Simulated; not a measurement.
# SiO2 (P3_221): H_i (8-fold void), q = −1, part 2 of 2

Aim: the structure, spin and electronic states of H_i (8-fold void) in SiO2 (P3_221) with charge −1. The model is a cell of 72 host atoms with 1 H put in.

Plane-wave PAW DFT, PBEsol and r2SCAN; relaxation and single points of a defect supercell at fixed charge in a uniform background.

So far. Step 3 (Single point): Under PBEsol at the first k-point of a 2×2×2 shifted mesh, the highest filled state is spread over 4 of 73 atoms, and the lowest empty one, 4.37 eV above it, is spread over 64 of 73 atoms.

## Step 4: Single point, r2SCAN

r2SCAN on the same structure is run to see how far the result rests on the functional, though not on the errors that semilocal functionals share; the sampling changes too, to one point at (¼, ¼, ¼), so differences hold both changes. This run also reports how far each state near the gap is spread.

The sampling is now one point at (¼, ¼, ¼).

Contents of qm1.r2scan/input.yaml:

```yaml
crystal:
  checkpoint: "../qm1.relax.run"
  host: checkpoint
total_charge: -1
basis:
  ecutwfc: 500
  xc_grid: 2
hamiltonian:
  xc: r2scan
kpoints:
  mp_grid: { grid: [1, 1, 1], shift: [0.25, 0.25, 0.25] }
scf:
  occupations: { method: fermi_dirac, width: 0.01 }
  max_iter: 80
output:
  forces: true
  eigenvalues: true
  charged_corrections:
    epsilon: [2.49, 2.49, 2.52]
    static_epsilon: [4.62, 4.62, 4.85]
    defect_position: [1.0, 0.173757, 0.416667]
  eigenstates: { localisation: true }
  populations: true
  band_densities: [{ bands: [v1, v1] }, { bands: [c1, c1] }]
  write_density: true
  write_potential: true
  volumetric_format: npy
  elf: true
checkpoint:
  write: "../qm1.r2scan.run"
  compress: false
  write_wavefunctions: false
  write_every: 100000
```

The run is started by

```sh
$ dft run input.yaml --threads 8 --pin off --max-ram 22609MiB --backend cpu --events-out ev --progress --plain --runs-dir out
```

The job ended after 20 s (8 threads of Arm Neoverse V2, shared host; peak memory 2.2 GiB; 2.4 min of CPU time).

Under r2SCAN at one point at (¼, ¼, ¼) the largest force component on this structure is 0.25 eV/Å, so it isn't at rest in these settings.

Under r2SCAN at one point at (¼, ¼, ¼), the highest filled state is spread over 3 of 73 atoms, and the lowest empty one, 5.08 eV above it, is spread over 63 of 73 atoms.

Smooth density of the highest filled band in the ab plane at fractional z = 0.417, through the centre, with atoms of O and H within 0.45 Å of it.

Ten steps, logarithmic in the rise over the least value, from '_' (0.00 Å⁻³) to '@' (0.71 Å⁻³), each cell a mean:
```
________________....________________________....________
____________________________________________....________
________________________________________....____________
________________________________________________________
________________________________________________________
________________________________________________________
________________________________________________________
________________________________________________________
________________________________________________________
____________________......______________________________
__________________::----::..____________________________
________________..++**==::..____________________________
____________::----####==..______________________________
__________..==####==--..________________________________
__________..==**++______________________________________
..::------....::..______________________________________
--==******==..________________________________________..
++##%%%%##++::______________________________________..--
##@@@@%%**--..____....____________________________..::==
##%%%%**----==::--::..____________________________..--++
****++::--**======::..____________________________::--++
----....==++::----::______________________________..::--
..____..::....::..__________________________________....
________________________________________________________
```
Columns run along a (9.9 Å), rows up along b (9.9 Å). Atoms in or near the plane, at fractional coordinates: O at (0.31, 0.44), O at (0.22, 0.14), O at (0.30, 0.93), O at (0.20, 0.64), O at (0.80, 0.43), O at (0.71, 0.14), O at (0.79, 0.92), O at (0.71, 0.63), H at (0.06, 0.22).

## Step 5: Results

| Property | Result |
| --- | --- |
| charge | −1 |
| total moment | none, the run has no spin polarisation |
| energy gained in the first finished relaxation of this state as set up | 5.69 eV, from the start as set up |
| largest displacement from the places given at the start (PBEsol) | 0.59 Å |
| neighbours of H73 (PBEsol) | Si 1.53, O 2.22, O 2.25, O 2.34, O 2.50, O 2.51 Å |
| highest filled state at the first k-point (PBEsol, 2×2×2 shifted mesh) | spread over 4 of 73 atoms |
| lowest empty state at the first k-point (PBEsol, 2×2×2 shifted mesh) | 4.37 eV above it, spread over 64 of 73 atoms |
| highest filled state at the first k-point (r2SCAN, one point at (¼, ¼, ¼)) | spread over 3 of 73 atoms |
| lowest empty state at the first k-point (r2SCAN, one point at (¼, ¼, ¼)) | 5.08 eV above it, spread over 63 of 73 atoms |

What this shows: At charge −1 the cell relaxes by 5.69 eV from its start (a figure that depends in part on that start) in its first finished relaxation; after the last one (PBEsol) atoms stand up to 0.59 Å from the places given at the start; at the first k-point (PBEsol, 2×2×2 shifted mesh) the highest filled state is spread over 4 of 73 atoms and the lowest empty one lies 4.37 eV above it. The energy fell by 5.687 eV from the randomly displaced start; against the sites as typed, H73 ends farthest off, by 0.59 Å, once the mean shift is taken out. Keep in mind (PBEsol results): PBEsol makes the gap too small and tends to spread out bound carriers.

[Logs are printed without paths, hosts, clocks, repeated set-up lines and the standing remarks that a program may print on its own settings, such as how far it seeks lower states.]

[Hosts, paths, dates, database ids (printed as entryN), source tags and the programs' standing remarks are cut or masked in the printed files.]

[A defect's name tells the site on which it was built; relaxed atoms can leave that site.]

[For some hosts the program warned that the k-mesh of the response run may be too coarse for force constants and the static dielectric constant; such warnings are not shown here.]
